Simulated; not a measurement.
# The substitutional impurity F_N in AlN (F-43m) at charge +2, part 2 of 2

One charge state (+2) of a substitutional impurity in AlN (F-43m), run in a cell of 54 host atoms with 1 N taken out and 1 F put in.

Plane-wave PAW DFT, r2SCAN and PBEsol; relaxation and single points of a defect supercell at fixed charge in a uniform background.

So far: The starting structure; Geometry, r2SCAN.

## (3) Levels and charges at this geometry

Level of this step: plane-wave PAW DFT, r2SCAN; single point of a charged defect supercell on the structure relaxed with r2SCAN; PAW set soft_1.

Defect states can disperse in a cell of this size, so the energy is taken again at a 2×2×2 shifted mesh, on the relaxed structure. This run also reports how far each state near the gap is spread.

The sampling is now a 2×2×2 shifted mesh.

qp2.point/input.yaml

```yaml
crystal:
  checkpoint: "../qp2.relax.run"
  host: checkpoint
total_charge: 2
basis:
  ecutwfc: 500
  xc_grid: 2
hamiltonian:
  xc: r2scan
  pseudopotentials: { kind: paw, paw: { folder: soft_1 } }
kpoints:
  mp_grid: { grid: [2, 2, 2], shift: [0.5, 0.5, 0.5] }
scf:
  occupations: { method: fermi_dirac, width: 0.01 }
  max_iter: 80
output:
  forces: true
  eigenvalues: true
  charged_corrections:
    epsilon: 4.64
    static_epsilon: 8.51
    defect_position: [0.416667, 0.416667, 0.416667]
  eigenstates: { localisation: true }
  populations: true
  band_densities: [{ bands: [v1, v1] }, { bands: [c1, c1] }]
  write_density: true
  write_potential: true
  volumetric_format: npy
checkpoint:
  read: "../qp2.relax.run"
  write: "../qp2.point.run"
  compress: false
  write_wavefunctions: false
  write_every: 100000
```

Started as:

```
$ dft run input.yaml --threads 4 --pin off --max-ram 7536MiB --backend cpu --events-out ev --progress --plain --runs-dir out
```

Numbers of over 12 decimals in the logs are rounded to 6 here.

What it wrote:

```text
[...]
crystal.checkpoint: the structure is that of <dir>, a `relax` run, at its step 5: its result, under r2scan at a charge of 2 e; 54 atoms read, 0 with a starting moment; crystal.structure_sha256 for this input is
[...]
Crystal: 54 atoms, lattice volume = 563.102 Å³
Basis set: ecut = 500 eV, 14331 PW (Γ), exchange–correlation on 144×144×144 points (8 copies of the dense FFT grid, shifted against one another)
Bands: 162, of which v1, the nominal top of the filled ones, is band 108 counted from 1 (107 counted from 0)
Symmetry: 1 space group operations
[...]
k-points: 4 of 8 (time reversal used)
[...]
SCF iter   7: F=-25508.505562 eV  HF=-25508.505562 eV  |F-HF|=1.72e-9  |Δ(HF+E_count)|=   5.49e-8  Δρ=1.26e-6  dr2=7.58e-9  dr2_τ=5.47e-10  ethr=4.63e-11  ⟨swp⟩=17.5  Hψ=4755  notcnv=0
SCF 1 converged in 7 iterations: F = -25508.505562 eV  dr2 = 7.58e-9
[...]
SCF converged after 7 iterations
Free energy (F): -25508.505562 eV
[...]
Internal energy: -25508.505562 eV  (E = F + TS)
E sigma→0 (E₀):  -25508.505562 eV
Fermi energy:    8.795896 eV
[...]
--- Forces (eV/Å), atoms counted from 1 ---
  atom   1  Al     0.03685490     0.03760350     0.03560490
  atom   2  N     -0.04111965    -0.04356790    -0.03937683
  [... 24 atoms left out ...]
  atom  27  Al     0.03891516     0.04252364     0.03910112
  atom  28  F      0.01146827    -0.00179973     0.02213236
  atom  29  Al     0.01670682     0.01743063     0.05216473
  atom  30  N     -0.04575100    -0.04345402    -0.02082462
  [... 1 atom left out ...]
  atom  32  N     -0.05483771    -0.03785355    -0.02655640
  atom  33  Al     0.00353604     0.06406502     0.00251893
  atom  34  N     -0.03982895    -0.02023282    -0.04128124
  [... 9 atoms left out ...]
  atom  44  N     -0.03785578    -0.05152311    -0.03040693
  atom  45  Al     0.05622730     0.00777367     0.01562806
  atom  46  N     -0.02258552    -0.04173232    -0.04135584
  [... 8 atoms left out ...]
  max |Σ_I F_I| component: 1.62e-2 eV/Å
--- Charged-cell corrections in eV (Makov–Payne, q = +2.000 e, ε = 4.640 of the electrons, 8.510 with the ions) ---
[...]
E_corr1          = +2.170906  (monopole, q²α_M/2εL)
  F Makov-Payne    = n/a  (the rows are of the electrons' constant alone; dft place-levels tells what screens the charge)
[...]
--- Band table (eV) ---
[...]
[... further k-points left out ...]
--- Löwdin populations: 54 sites ---
  site symbol       q [e]
     0     Al      1.8681
     1      N      6.0234
  [... 24 atoms left out ...]
    26     Al      1.7985
    27      F      7.4147
    28     Al      1.7982
    29      N      6.0322
  [... 1 atom left out ...]
    31      N      6.0322
    32     Al      1.7991
    33      N      6.0321
  [... 9 atoms left out ...]
    43      N      6.0322
    44     Al      1.7986
    45      N      6.0322
  [... 8 atoms left out ...]
  spilling = 0.007700 (of n_electrons = 216.000000)
--- Band densities, each state counted as filled ---
  window                                       electrons  max residual (eV)  cut levels
  bands: [v1, v1]                               2.000000             2.5e-9           1
  bands: [c1, c1]                               2.000000             1.8e-4           0
```

Elapsed: 38 s, on 4 threads of Arm Neoverse V2, shared host; peak memory 2.5 GiB; 2.4 min of CPU time.

Under r2SCAN at a 2×2×2 shifted mesh the largest force component on this structure is 0.06 eV/Å.

States next to the filling edge at the first k-point, on the run's own zero (eigenstates.tsv). The participation number counts the atoms that a state is spread over, of 54; bands count from 0.

```
spin  band  energy (eV)  occupation  participation  largest share on  share
both   102        6.356        2.00           25.5               N50   0.07
both   103        6.356        2.00           26.0               N48   0.07
both   104        6.446        2.00           27.7               N52   0.06
both   105        6.446        2.00           27.7               N48   0.06
both   106        6.695        2.00           23.7               N42   0.07
both   107        6.696        2.00           23.7                N8   0.07
both   108       11.005        0.00           19.6               F28   0.15
both   109       11.709        0.00           45.2              Al27   0.04
both   110       11.827        0.00           46.3               Al3   0.04
both   111       11.830        0.00           46.4               Al7   0.04
both   112       12.319        0.00           45.1              Al33   0.04
```

Under r2SCAN at the first k-point of a 2×2×2 shifted mesh, the highest filled state is spread over 24 of 54 atoms, and the lowest empty one, 4.31 eV above it, is spread over 20 of 54 atoms.

Valence electrons by atom (Löwdin), nearest atoms first, with the excess over far atoms of the same element, which can also hold differences between inequivalent host sites (the log counts sites from 0):

```csv
atom,distance from the centre (Å),electrons,excess
F28,0.01,7.415,-
Al45,2.11,1.799,-0.070
Al29,2.12,1.798,-0.071
Al33,2.12,1.799,-0.070
Al27,2.13,1.799,-0.070
N46,3.08,6.032,0.001
N44,3.08,6.032,0.001
N34,3.08,6.032,0.001
```

Smooth density of the highest filled band in the ac plane at fractional y = 0.417, through the centre, with atoms of N and F within 0.45 Å of it.

Ten steps, logarithmic in the rise over the least value, from '0' (0.00 × 1e-2 Å⁻³) to '9' (3.68 × 1e-2 Å⁻³), each cell a mean:
```
12355531110133310100232201
10123221110001112321001000
22000001331000024553100012
44200013454100025676310013
57520013577431014798631002
46752002478774203689864201
14675211346786411368986410
01455321123576421135886420
00133321011244320112455420
21001111000012212211123211
44210000000000013443100013
66520000000000013565310014
68741000012000013688520013
47853100013200001468641001
25885310001320001247863100
13676421000110000135764211
11344321000000000113443211
21012211110000011111121112
54200012331000012321000134
77520013554110013443100135
89852003577432002565310035
79985301478774201367641014
47998521245786410135763112
24787641112566420013554211
```
Columns run along a (9.3 Å), rows up along c (9.3 Å). Atoms in or near the plane, at fractional coordinates: N at (0.08, 0.08), N at (0.08, 0.42), N at (0.08, 0.75), N at (0.42, 0.08), F at (0.42, 0.42), N at (0.42, 0.75), N at (0.75, 0.08), N at (0.75, 0.42), N at (0.75, 0.75).

Smooth density of the lowest empty band in the ac plane at fractional y = 0.417, through the centre, with atoms of N and F within 0.45 Å of it.

Values in units of 1e-2 Å⁻³, 13 rows by 16 columns, each cell a mean:
```
0.3 0.1 0.1 0.1 0.3 0.5 0.6 0.4 0.1 0.2 0.3 0.2 0.1 0.4 0.7 0.6
0.5 0.1 0.2 0.2 0.1 0.3 0.6 0.4 0.2 0.1 0.1 0.1 0.1 0.2 0.4 0.6
0.9 0.8 0.3 0.2 0.2 0.3 1.2 0.7 0.1 0.1 0.1 0.2 0.2 0.1 0.1 0.2
0.3 1.1 0.7 0.1 0.2 0.3 1.2 0.9 0.2 0.1 0.1 0.2 0.3 0.1 0.1 0.1
0.4 0.3 0.1 0.5 1.2 1.2 0.6 0.3 0.2 0.4 0.3 0.1 0.1 0.1 0.1 0.3
0.3 0.2 0.2 0.7 1.5 1.7 1.3 0.7 0.3 0.2 0.3 0.2 0.1 0.1 0.1 0.2
0.3 0.5 0.2 0.6 0.8 0.4 1.6 0.6 0.7 0.3 0.2 0.5 0.3 0.3 0.3 0.2
1.1 1.5 0.8 0.5 1.2 0.7 7.0 4.4 0.7 1.2 0.4 1.3 1.4 0.8 0.5 0.5
0.4 0.3 0.4 0.2 1.1 1.6 0.9 0.8 0.7 2.0 1.1 0.3 0.4 0.3 0.4 0.5
0.3 0.1 0.2 0.2 0.3 0.9 1.2 0.9 1.0 1.5 1.0 0.2 0.2 0.2 0.2 0.3
0.2 0.1 0.1 0.2 0.2 0.2 0.4 0.3 0.4 0.4 0.2 0.3 0.2 0.2 0.2 0.1
0.2 0.5 0.2 0.1 0.1 0.3 1.4 0.9 0.2 0.1 0.2 1.2 0.9 0.2 0.1 0.1
0.2 0.3 0.2 0.2 0.2 0.4 1.1 0.7 0.2 0.3 0.3 0.3 0.8 0.7 0.3 0.3
```
Columns run along a (9.3 Å), rows up along c (9.3 Å). Atoms in or near the plane, at fractional coordinates: N at (0.08, 0.08), N at (0.08, 0.42), N at (0.08, 0.75), N at (0.42, 0.08), F at (0.42, 0.42), N at (0.42, 0.75), N at (0.75, 0.08), N at (0.75, 0.42), N at (0.75, 0.75).

Electrostatic potential energy in the ac plane at fractional y = 0.417, through the centre, with atoms of N and F within 0.45 Å of it. With pseudopotentials it is smooth inside the atoms' cores, unlike the true potential.

Ten even steps from '0' (-41 eV) to '9' (11 eV), each cell a mean:
```
67999976668999866678999766
67899987667999986668999976
78999998878999998778999998
87899999977999999878999999
52379999842489999732699999
60027888840048999720169999
84015876772027877851048877
77657866677558866777568766
67999976668999866678999866
67899997778999986668999976
78999999888999998888999998
87899999977999999878999999
52379999832489999732699999
60028999830048999720169999
84016888872027888851048877
78657876787558876776568766
67999866678999876668999766
67899976668999987667999976
78999998778999998878999998
87899999877999999878999999
52379999842489999732699999
60028999840048999720169999
84016877872027877851048777
78657866677558866787568766
```
Columns run along a (9.3 Å; values clipped at the 3rd and 97th percentile), rows up along c (9.3 Å). Atoms in or near the plane, at fractional coordinates: N at (0.08, 0.08), N at (0.08, 0.42), N at (0.08, 0.75), N at (0.42, 0.08), F at (0.42, 0.42), N at (0.42, 0.75), N at (0.75, 0.08), N at (0.75, 0.42), N at (0.75, 0.75).

## (4) Single point on the relaxed structure, PBEsol

PBEsol on the same structure is run to see how far the result rests on the functional, though not on the errors that semilocal functionals share.

qp2.pbesol/input.yaml

```yaml
crystal:
  checkpoint: "../qp2.relax.run"
  host: checkpoint
total_charge: 2
basis:
  ecutwfc: 420
  xc_grid: 2
hamiltonian:
  xc: pbesol
  pseudopotentials: { kind: paw, paw: { folder: soft_1 }, xc_functional: pbe }
kpoints:
  mp_grid: { grid: [2, 2, 2], shift: [0.5, 0.5, 0.5] }
scf:
  occupations: { method: fermi_dirac, width: 0.01 }
  max_iter: 80
output:
  forces: true
  eigenvalues: true
  charged_corrections:
    epsilon: 4.64
    static_epsilon: 8.51
    defect_position: [0.416667, 0.416667, 0.416667]
checkpoint:
  write: "../qp2.pbesol.run"
  compress: false
  write_wavefunctions: false
  write_every: 100000
```

What it wrote:

```text
[...]
Crystal: 54 atoms, lattice volume = 563.102 Å³
Basis set: ecut = 420 eV, 10969 PW (Γ), exchange–correlation on 128×128×128 points (8 copies of the dense FFT grid, shifted against one another)
Bands: 162, of which v1, the nominal top of the filled ones, is band 108 counted from 1 (107 counted from 0)
Symmetry: 1 space group operations
[...]
k-points: 4 of 8 (time reversal used)
[...]
SCF iter   1: F=—  HF=-24956.800631 eV  |F-HF|=—  |Δ(HF+E_count)|=         —  Δρ=1.72e-1  dr2=2.18e2  ethr=3.10e-3  ⟨swp⟩=5.2  Hψ=2606  notcnv=0  defer=120
[...]
SCF iter   5: F=—  HF=-24897.424774 eV  |F-HF|=—  |Δ(HF+E_count)|=   8.38e-2  Δρ=3.90e-3  dr2=4.45e-2  ethr=1.20e-4  ⟨swp⟩=4.0  Hψ=1050  notcnv=0  defer=52
[...]
E sigma→0 (E₀):  -24897.412951 eV
Fermi energy:    8.599128 eV
[...]
--- Forces (eV/Å), atoms counted from 1 ---
  atom   1  Al     0.03938077     0.03981825     0.03692697
  atom   2  N     -0.04747657    -0.04994404    -0.04630258
  [... 24 atoms left out ...]
  atom  27  Al     0.06125583     0.06447789     0.06164468
  atom  28  F      0.00945881    -0.00428233     0.02169176
  atom  29  Al    -0.00787808    -0.00746662     0.07636060
  atom  30  N     -0.01884356    -0.01660283     0.04888730
  [... 1 atom left out ...]
  atom  32  N     -0.12264922    -0.06129361     0.00021321
  atom  33  Al    -0.02128700     0.08790905    -0.02196993
  atom  34  N     -0.01281479     0.05098162    -0.01401177
  [... 9 atoms left out ...]
  atom  44  N     -0.06069085    -0.11863512    -0.00403609
  atom  45  Al     0.07958361    -0.01639619    -0.00839066
  atom  46  N      0.04792917    -0.01520266    -0.01452138
  [... 8 atoms left out ...]
  max |Σ_I F_I| component: 6.36e-6 eV/Å
[...]
E_corr1          = +2.170906  (monopole, q²α_M/2εL)
[...]
--- Band table (eV) ---
[...]
[... further k-points left out ...]
[key lines of the parts left out:]
SCF converged after 10 iterations
Free energy (F): -24897.412951 eV
```

Wall time 19 s (4 threads); peak memory 1.9 GiB; 73 s of CPU time.

Under PBEsol at a 2×2×2 shifted mesh the largest force component on this structure is 0.12 eV/Å, so it isn't at rest in these settings. Filled and empty levels lie 3.49 eV apart.

From the caveats of place-levels on the r2SCAN run of this state at a 2×2×2 shifted mesh, each cut to its opening words:

- charge +2: it parts from the run at its places by a charge that spreads by about 2.1 Å along one vector (1.3 Å or more is wide), by its potential at epsilon 4.64, taken [...]
- charge +2: its alignment with the host at atomic sites is doubtful: the mean over the far sites moves by -0.2693 eV from their farther parts to their nearer, more than [...]

## (5) What came out

```
charge                                                                 : +2
total moment                                                           : none, the run has no spin polarisation
energy gained in the first finished relaxation of this state as set up : 3.87 eV, from the randomly displaced start
largest displacement from the ideal sites (r2SCAN)                     : 0.23 Å
neighbours of F28 (r2SCAN)                                             : Al 2.11, Al 2.12, Al 2.12, Al 2.12, N 3.07, N 3.08, N 3.08, N 3.08, N 3.08, N 3.08, N 3.08, N 3.08, N 3.08, N 3.09 Å
move of F28 off its site                                               : 0.01 Å
highest filled state at the first k-point                              : spread over 24 of 54 atoms
lowest empty state at the first k-point                                : 4.31 eV above it, spread over 20 of 54 atoms
```

In words: At charge +2 the cell relaxes by 3.87 eV from its start (a figure that depends in part on that start) in its first finished relaxation; after the last one (r2SCAN) atoms stand up to 0.23 Å from the ideal sites; at the first k-point the highest filled state is spread over 24 of 54 atoms and the lowest empty one lies 4.31 eV above it. place-levels (r2SCAN) holds charge +2 at 0 μB, and puts (+2/+1) at 3.21 eV above the valence top, with a gap of 3.92 eV. The energy fell by 3.870 eV from the randomly displaced start; against the sites as typed, Al27 ends farthest off, by 0.23 Å, once the mean shift is taken out. Against a neutral run at the same places, place-levels reads the difference in charge as wide (2.14 Å where it is widest against the cell, wide from 1.31 Å); the carrier so read can be that of either run. What this leaves open: r2SCAN makes the gap too small and tends to spread out bound carriers.

[Logs are printed without paths, hosts, clocks, repeated set-up lines and the standing remarks that a program may print on its own settings, such as how far it seeks lower states.]

[Hosts, paths, dates, database ids (printed as entryN), source tags and the programs' standing remarks are cut or masked in the printed files.]

[A defect's name tells the site on which it was built; relaxed atoms can leave that site.]

[For some hosts the program warned that the k-mesh of the response run may be too coarse for force constants and the static dielectric constant; such warnings are not shown here.]
